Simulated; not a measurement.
## GaSb (F-43m): in-plane stress against strain, fitted and tested on a withheld row

The database entry behind the starting cell differs from later determinations by our own check (about 0.4 % long), so it need not match the best structure at ambient conditions.

System: GaSb (F-43m), 1 Ga and 1 Sb in the cell. From the study “GaSb (F-43m) under biaxial strain in the (001) plane”.

Method: DFT LDA, scalar-relativistic, plane waves, PAW; PAW set soft_1. Settings shared by all rows: cutoff 420 eV, 12×12×12 k-mesh, Gaussian occupations. Spin-orbit coupling is left out, which can matter for the heavy elements here. The PAW files were made for PBE; the program adapts parts of them to the functional of the run, but their partial waves stay those of PBE, an approximation that was not tested in this session. Only the zone centre was solved, so an instability at another wavevector cannot show here. The k mesh is shifted off Γ, so the gap on the mesh misses a band edge that lies there. The shift also lowers the symmetry that the program can use, which splits degenerate modes slightly; labels are left out.

Stress is positive in compression; energies are extrapolated to zero smearing, and E0 is that at rest; the edges not held and the atoms are relaxed in each cell; all runs use 12×12×12 k points and Gaussian smearing of 0.015 eV.

Results; the value marked ? is withheld:

```csv
strain (%),in-plane stress (GPa)
-4,4.193
-3,3.029
-2,1.944
-1,0.934
0,?
1,-0.870
2,-1.670
3,-2.406
4,-3.081
```

Fit the rows given and predict the in-plane stress at strain = 0 %.

**Law.** Hooke's law makes the stress proportional to the strain at first, and higher-order elasticity bends the line, so a cubic is fitted; stress is positive in compression. In symbols, σ = c0 + c1 x + c2 x² + c3 x³, x in %, with in-plane stress in GPa.

**Fit.** Least squares on 8 rows gives c0 = -0.0028372, c1 = -0.90153, c2 = 0.034928 and c3 = -4.8232e-4.

```csv
strain (%),computed,fit,computed − fit
-4,4.193,4.1930,0.0000
-3,3.029,3.0291,-0.0001
-2,1.944,1.9438,0.0002
-1,0.934,0.9341,-0.0001
1,-0.870,-0.8699,-0.0001
2,-1.670,-1.6700,0.0000
3,-2.406,-2.4061,0.0001
4,-3.081,-3.0810,0.0000
```

The slope at zero strain gives a biaxial modulus of −100 c1 = 90.2 GPa in the (001) plane.

**Prediction.** At strain = 0 % the law predicts -0.0028 GPa. The computed value is -0.004 GPa, 0.0012 below the prediction. The row lies between fitted rows, so this is an interpolation. The miss is 11 times the rms residual of the fit, 0.0001.

Measured cost of this study's runs, whether or not they are used above (LDA, GaSb, 2 atoms, k-mesh 12×12×12, cutoff 420 eV), all on 4 threads of Arm Neoverse V1, shared host:

| run | runs | wall time |
| --- | --- | --- |
| cell relaxation | 10 | 9.3 to 51 s each |
| DFPT phonons | 9 | 42 s to 1.8 min each |

[Logs are printed without paths, hosts, clocks, repeated set-up lines and the standing remarks that a program may print on its own settings, such as how far it seeks lower states.]

[Hosts, paths, dates, database ids (printed as entryN), source tags and the programs' standing remarks are cut or masked in the printed files.]
